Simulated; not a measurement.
Wanted: a high index with no absorption in the visible (onset over 3.2 eV), as computed with an electronic-structure code, r2SCAN, independent particles, without spin-orbit coupling.

Q: Which candidate fits best?
A. CdF2 (Fm-3m)
B. PbSe (Fm-3m)
C. TePb (Fm-3m)
D. NaH (Fm-3m)
E. BN (F-43m)

A: E. BN: onset 9.56 eV, n(1550 nm) = 2.11, ε∞ 4.42; CdF2: onset 4.54 eV, n(1550 nm) = 1.64, ε∞ 2.70; PbSe: onset 0.84 eV, n(1550 nm) = 4.43, ε∞ 17.62; NaH: onset 5.14 eV, n(1550 nm) = 1.69, ε∞ 2.84; TePb: onset 1.23 eV, n(1550 nm) = 5.17, ε∞ 23.43. Onset means α over 10⁴ cm⁻¹ along the first axis, or the direct gap if that lies higher, at a semilocal gap, which is as a rule too small; an indirect gap lets a real crystal absorb weakly lower down.

Measured cost of this study's runs, whether or not they are used above, on shared hosts:

| run | level | formula | atoms | k-mesh | cutoff | dense mesh | hardware | wall time |
| --- | --- | --- | --- | --- | --- | --- | --- | --- |
| SCF and bands | PBE | CdF2 | 3 | 7×7×7 | 420 eV | – | 4 threads of Intel Xeon 6975P-C (Granite Rapids) | 0.46 s |
| SCF and optical response | r2SCAN | CdF2 | 3 | 7×7×7 | 500 eV | 8×8×8 | 4 threads of Intel Xeon 6975P-C (Granite Rapids) | 4.5 s |
| SCF and bands | PBE | PbSe | 2 | 6×6×6 | 420 eV | – | 4 threads of Arm Neoverse V1 | 1.1 s |
| SCF and optical response | r2SCAN | PbSe | 2 | 6×6×6 | 500 eV | 10×10×10 | 4 threads of Arm Neoverse V1 | 17 s |
| SCF and bands | PBE | NaH | 2 | 8×8×8 | 420 eV | – | 4 threads of Arm Neoverse N1 | 1.2 s |
| SCF and optical response | r2SCAN | NaH | 2 | 8×8×8 | 500 eV | 10×10×10 | 4 threads of Arm Neoverse N1 | 7.2 s |
| SCF and bands | PBE | BN | 2 | 11×11×11 | 420 eV | – | 4 threads of AMD EPYC 9R14 (Zen 4) | 6.5 s |
| SCF and optical response | r2SCAN | BN | 2 | 11×11×11 | 500 eV | 12×12×12 | 4 threads of AMD EPYC 9R14 (Zen 4) | 2.3 s |
| SCF and bands | PBE | TePb | 2 | 6×6×6 | 420 eV | – | 4 threads of Arm Neoverse V2 | 1 s |
| SCF and optical response | r2SCAN | TePb | 2 | 6×6×6 | 500 eV | 8×8×8 | 4 threads of Arm Neoverse V2 | 31 s |
